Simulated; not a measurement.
# The vacancy V_Cl (site 1) in K2SnCl6 (P2_1/c) at charge −1, part 2 of 2

One charge state (−1) of a vacancy in K2SnCl6 (P2_1/c), run in a cell of 54 host atoms with 1 Cl taken out.

Plane-wave PAW DFT, PBEsol; relaxation and single points of a defect supercell at fixed charge in a uniform background.

So far: Starting point; Relaxing the atoms, PBEsol.

**3. Levels and charges at this geometry**

Level of this step: plane-wave PAW DFT, PBEsol; single point of a charged defect supercell on the structure relaxed with PBEsol.

Defect states can disperse in a cell of this size, so the energy is taken again at a 2×2×2 shifted mesh, on the relaxed structure. This run also reports how far each state near the gap is spread.

The sampling is now a 2×2×2 shifted mesh.

qm1.point/input.yaml

```yaml
crystal:
  checkpoint: "../qm1.relax.run"
  host: checkpoint
total_charge: -1
basis:
  ecutwfc: 420
  xc_grid: 2
hamiltonian:
  xc: pbesol
kpoints:
  mp_grid: { grid: [2, 2, 2], shift: [0.5, 0.5, 0.5] }
scf:
  occupations: { method: fermi_dirac, width: 0.01 }
  max_iter: 100
output:
  forces: true
  eigenvalues: true
  charged_corrections:
    epsilon: 2.87
    static_epsilon: [[6.18, 0.0, -0.06], [0.0, 5.71, 0.0], [-0.06, 0.0, 6.23]]
    defect_position: [0.388953, 0.603574, 0.241929]
  eigenstates: { localisation: true }
  populations: true
  band_densities: [{ bands: [v1, v1] }, { bands: [c1, c1] }]
  write_density: true
  write_potential: true
  volumetric_format: npy
checkpoint:
  read: "../qm1.relax.run"
  write: "../qm1.point.run"
  compress: false
  write_wavefunctions: false
  write_every: 100000
```

Command:

```bash
> dft run input.yaml --threads 4 --pin off --max-ram 7536MiB --backend cpu --events-out ev --progress --plain --runs-dir out
```

Numbers of over 12 decimals in the logs are rounded to 6 here.

What it wrote:

```text
[...]
crystal.checkpoint: the structure is that of <dir>, a `relax` run, at its step 10: its result, under pbesol at a charge of -1 e; 53 atoms read, 0 with a starting moment; crystal.structure_sha256 for this input is
[...]
Crystal: 53 atoms, lattice volume = 1525.918 Å³
Basis set: ecut = 420 eV, 29843 PW (Γ), exchange–correlation on 216×144×162 points (8 copies of the dense FFT grid, shifted against one another)
Bands: 272, of which v1, the nominal top of the filled ones, is band 219 counted from 1 (218 counted from 0)
Symmetry: 1 space group operations
[...]
k-points: 4 of 8 (time reversal used)
[...]
Stability of the state it starts from, as read at its close in the unpolarized treatment: not read negative (Ritz values of 1 − χ₀K, real part plus size of imaginary part, from 0.98 to 1.2, by its mixing steps under no symmetry)
[...]
iter 1 solved again at ethr=1.10e-7 eV; its pass at ethr=3.10e-3 eV (dr2=4.82e-4 eV) is discarded
[...]
SCF iter   5: F=-91092.981804 eV  HF=-91092.981804 eV  |F-HF|=4.53e-9  |Δ(HF+E_count)|=   1.73e-7  Δρ=9.77e-7  dr2=2.82e-8  ethr=2.28e-11  ⟨swp⟩=18.2  Hψ=8647  notcnv=0
SCF 1 converged in 5 iterations: F = -91092.981804 eV  dr2 = 2.82e-8
[...]
SCF converged after 5 iterations
Free energy (F): -91092.981804 eV
[...]
Internal energy: -91092.981804 eV  (E = F + TS)
E sigma→0 (E₀):  -91092.981804 eV
Fermi energy:    3.882536 eV
[...]
--- Forces (eV/Å), atoms counted from 1 ---
  atom   1  K      0.00175600     0.00023237     0.00129145
  atom   2  K     -0.00166688    -0.00151452    -0.00146860
  [... 1 atom left out ...]
  atom   4  K     -0.00207652    -0.00348689    -0.00114653
  [... 2 atoms left out ...]
  atom   7  K      0.00552926    -0.00153820    -0.00099542
  [... 9 atoms left out ...]
  atom  17  Sn    -0.00849729     0.01083542    -0.01129551
  [... 1 atom left out ...]
  atom  19  Cl     0.00176618     0.00591482    -0.00236096
  [... 2 atoms left out ...]
  atom  22  Cl     0.00411745    -0.00651851     0.00366380
  [... 6 atoms left out ...]
  atom  29  Cl    -0.00244542     0.00527521     0.00356781
  [... 2 atoms left out ...]
  atom  32  Cl     0.00169204    -0.00785160    -0.00288935
  [... 2 atoms left out ...]
  atom  35  Cl    -0.00067405    -0.00004832    -0.00145981
  [... 5 atoms left out ...]
  atom  41  Cl    -0.00001211    -0.00128485    -0.00009448
  [... 4 atoms left out ...]
  atom  46  Cl    -0.00550329    -0.00043572     0.01135387
  [... 7 atoms left out ...]
  max |Σ_I F_I| component: 2.82e-5 eV/Å
--- Charged-cell corrections in eV (Makov–Payne, q = -1.000 e, ε = 2.870 of the electrons, [[6.180, 0.000, -0.060], [0.000, 5.710, 0.000], [-0.060, 0.000, 6.230]] with the ions) ---
[...]
E_corr1          = +0.606632  (monopole, q²α_M/2εL)
  F Makov-Payne    = n/a  (the rows are of the electrons' constant alone; dft place-levels tells what screens the charge)
[...]
--- Band table (eV) ---
[...]
[... further k-points left out ...]
--- Löwdin populations: 53 sites ---
  site symbol       q [e]
     0      K      8.2479
     1      K      8.2519
  [... 1 atom left out ...]
     3      K      8.2473
  [... 2 atoms left out ...]
     6      K      8.2413
  [... 9 atoms left out ...]
    16     Sn     13.4336
  [... 1 atom left out ...]
    18     Cl      7.5526
  [... 2 atoms left out ...]
    21     Cl      7.5373
  [... 6 atoms left out ...]
    28     Cl      7.4046
  [... 2 atoms left out ...]
    31     Cl      7.4064
  [... 2 atoms left out ...]
    34     Cl      7.3940
  [... 5 atoms left out ...]
    40     Cl      7.5452
  [... 4 atoms left out ...]
    45     Cl      7.5371
  [... 7 atoms left out ...]
  spilling = 0.004211 (of n_electrons = 438.000000)
--- Band densities, each state counted as filled ---
  window                                       electrons  max residual (eV)  cut levels
  bands: [v1, v1]                               2.000000             3.0e-9           0
  bands: [c1, c1]                               2.000000             1.7e-4           0
```

Elapsed: 100 s, on 4 threads of Arm Neoverse V2, shared host; peak memory 5.4 GiB; 6.6 min of CPU time.

The column dr2 measures how far the density is from self-consistency, as an energy; F and HF (Harris–Foulkes) agree once it is small.

Under PBEsol at a 2×2×2 shifted mesh the largest force component on this structure is 0.01 eV/Å.

From eigenstates.tsv, first k-point; energies on the run's zero. The participation number counts the atoms that a state is spread over, of 53; bands count from 0.

```csv
spin,band,energy (eV),occupation,participation,largest share on,share
both,213,1.629,2.00,5.6,Cl46,0.27
both,214,1.676,2.00,5.0,Cl41,0.32
both,215,1.764,2.00,6.0,Cl22,0.23
both,216,1.829,2.00,5.0,Cl22,0.32
both,217,1.899,2.00,2.8,Cl19,0.55
both,218,3.252,2.00,5.2,Sn17,0.32
both,219,4.547,0.00,21.6,Sn15,0.11
both,220,4.712,0.00,20.3,Sn14,0.12
both,221,4.842,0.00,15.8,Sn18,0.16
both,222,4.856,0.00,23.1,Sn15,0.11
both,223,4.899,0.00,12.7,Sn13,0.17
```

Under PBEsol at the first k-point of a 2×2×2 shifted mesh, the highest filled state is spread over 5 of 53 atoms, and the lowest empty one, 1.30 eV above it, is spread over 22 of 53 atoms.

Valence electrons by atom (Löwdin), nearest atoms first, with the excess over far atoms of the same element, which can also hold differences between inequivalent host sites (the log counts sites from 0):

```
atom  distance from the centre (Å)  electrons  excess
Sn17                          2.06     13.434   0.551
  K4                          3.20      8.247  -0.002
  K7                          3.27      8.241  -0.008
Cl19                          3.55      7.553   0.164
Cl22                          3.57      7.537   0.149
Cl41                          3.59      7.545   0.156
Cl46                          3.65      7.537   0.148
Cl32                          3.68      7.406   0.018
```

Smooth density of the highest filled band in the ab plane at fractional z = 0.242, through the centre, with atoms of K and Cl within 0.45 Å of it.

Ten even steps from '0' (0.00 × 1e-2 Å⁻³) to '9' (1.77 × 1e-2 Å⁻³), each cell a mean:
```
00000000000000000000000000000000000000000000
00000000000000000000000000000000000000000000
00000000000000000000000000000000000000000000
00000000000000000000000000000000000000000000
00000000000000000000000000000000000000000000
00000000000000000001000000000000000000000000
00000000000000011222110000000000000000000000
00000000000000123454310000000000000000000000
00000000000001246887420000000000000000000000
00000000000001258997420000000000000000000000
00000000000001357875310000000000000000000000
00000000000001245542100000000000000000000000
00000000000000122210000000000000000000000000
00000000000000011000000000000000000000000000
00000000000000000000000000000000000000000000
00000000000000000000000000000000000000000000
00000000000000000000000000000000000000000000
00000000000000000000000000000000000000000000
00000000000000000000000000000000000000000000
00000000000000000000000000000000000000000000
00000000000000000000000000000000000000000000
00000000000000000001000000000000000000000000
00000000000000000000000000000000000000000000
00000000000000000000000000000000000000000000
```
Columns run along a (15.9 Å), rows up along b (10.1 Å). Atoms in or near the plane, at fractional coordinates: K at (0.27, 0.29), K at (0.61, 0.96), K at (0.95, 0.61), K at (0.26, 0.81), K at (0.59, 0.47), K at (0.93, 0.13), Cl at (0.05, 0.93), Cl at (0.73, 0.27), Cl at (0.10, 0.39), Cl at (0.44, 0.04), Cl at (0.78, 0.72).

Smooth density of the lowest empty band in the ab plane at fractional z = 0.242, through the centre, with atoms of K and Cl within 0.45 Å of it.

Ten even steps from '0' (0.00 × 1e-3 Å⁻³) to '9' (7.50 × 1e-3 Å⁻³), each cell a mean:
```
00133100000000000001000000000000000000000000
01353000000000000000000000000000000000000000
02441000000000000000000000000000000000000000
01210000000000000000000000000000000000000000
00000000000000000000000000000000133100000000
00000000000000000000000000000001464100000000
00000000000000000000000000000002459200000000
00000000000000000000000000000001211000000000
00000000000000000000000000000000000000000000
00000000000000000000000000000000000000000000
00000000000000000000000000000000000000000000
00000000000000000000000000000000000000000000
00001000000000000000000000000000000000000000
00122100000000000000000000000000000000000000
00115300000000000000000000000000000000000000
00001100000000000000000000000000132100000000
00000000000000000000000000000001366200000000
00000000000000000000000000000003796100000000
00000000000000000000000000000013662000000000
00000000000000000000000000000001210000000000
00000000000000000001000000000000000000000000
00000000000000000011000000000000000000000000
00000000000000000126300000000000000000000000
00011000000000000015200000000000000000000000
```
Columns run along a (15.9 Å), rows up along b (10.1 Å). Atoms in or near the plane, at fractional coordinates: K at (0.27, 0.29), K at (0.61, 0.96), K at (0.95, 0.61), K at (0.26, 0.81), K at (0.59, 0.47), K at (0.93, 0.13), Cl at (0.05, 0.93), Cl at (0.73, 0.27), Cl at (0.10, 0.39), Cl at (0.44, 0.04), Cl at (0.78, 0.72).

Electrostatic potential energy in the ab plane at fractional z = 0.242, through the centre, with atoms of K and Cl within 0.45 Å of it. With pseudopotentials it is smooth inside the atoms' cores, unlike the true potential.

Ten even steps from '0' (-44 eV) to '9' (8 eV), each cell a mean:
```
61005999999999999755799984000589999999999999
30005999999888999999999973002689999999999998
41148999997556899999999985346899999999999998
86789999973103799999999988889999999999999999
99999999851003799999999999999999975589999999
99999999852126899999999999999999610159999999
89999999876678999999999999999998300169998878
89999999998899999999999999999998411589986324
79999999999999999999999999999999877999861003
89999999999999999999999999989999999999851014
99999999999999999999999998667899999999864357
99999999999999999999999974114799999999988889
99986579999999999999999851003799999999999999
99730048999999999999999851026899999999999999
99500048999877899999999875578999999999999999
99511389997423689999999998899997447999999999
99877899984001589999999999999961005899999999
99999999973002699999999999999830006999999889
99999999985346899999999999999851158999986557
89999999998889999999999999999987899999852026
89999999999999999997789999999999999999720016
99999999999999999841259999999999999999731148
99999999999999999500049999877899999999866689
97558999999999998400279997423689999999988999
```
Columns run along a (15.9 Å; values clipped at the 3rd and 97th percentile), rows up along b (10.1 Å). Atoms in or near the plane, at fractional coordinates: K at (0.27, 0.29), K at (0.61, 0.96), K at (0.95, 0.61), K at (0.26, 0.81), K at (0.59, 0.47), K at (0.93, 0.13), Cl at (0.05, 0.93), Cl at (0.73, 0.27), Cl at (0.10, 0.39), Cl at (0.44, 0.04), Cl at (0.78, 0.72).

**4. Results**

```yaml
charge: −1
total_moment: none, the run has no spin polarisation
energy_gained_in_the_first_finished_relaxation_of_this_state_as_set_up: 1.47 eV, from the randomly displaced start
largest_displacement_from_the_ideal_sites: 0.43 Å
atoms_nearest_to_the_centre: Sn 2.06, K 3.20, K 3.27, Cl 3.55, Cl 3.57, Cl 3.59, Cl 3.65 Å
highest_filled_state_at_the_first_k_point: spread over 5 of 53 atoms
lowest_empty_state_at_the_first_k_point: 1.30 eV above it, spread over 22 of 53 atoms
```

What this shows: At charge −1 the cell relaxes by 1.47 eV from its start (a figure that depends in part on that start) in its first finished relaxation; after the last one (PBEsol) atoms stand up to 0.43 Å from the ideal sites; at the first k-point the highest filled state is spread over 5 of 53 atoms and the lowest empty one lies 1.30 eV above it. The energy fell by 1.467 eV from the randomly displaced start; against the sites as typed, K11 ends farthest off, by 0.43 Å, once the mean shift is taken out. Atoms in the farther half of the cell moved by 0.11 Å (median): the host may distort by itself, the coarse k-points may move its atoms, or the cell is too small for the defect's strain, so these moves and energies may not be those of an isolated defect. Limits: PBEsol makes the gap too small and tends to spread out bound carriers; spin–orbit coupling, which can matter with heavy atoms, is left out.

[Logs are printed without paths, hosts, clocks, repeated set-up lines and the standing remarks that a program may print on its own settings, such as how far it seeks lower states.]

[Hosts, paths, dates, database ids (printed as entryN), source tags and the programs' standing remarks are cut or masked in the printed files.]

[A defect's name tells the site on which it was built; relaxed atoms can leave that site.]

[For some hosts the program warned that the k-mesh of the response run may be too coarse for force constants and the static dielectric constant; such warnings are not shown here.]
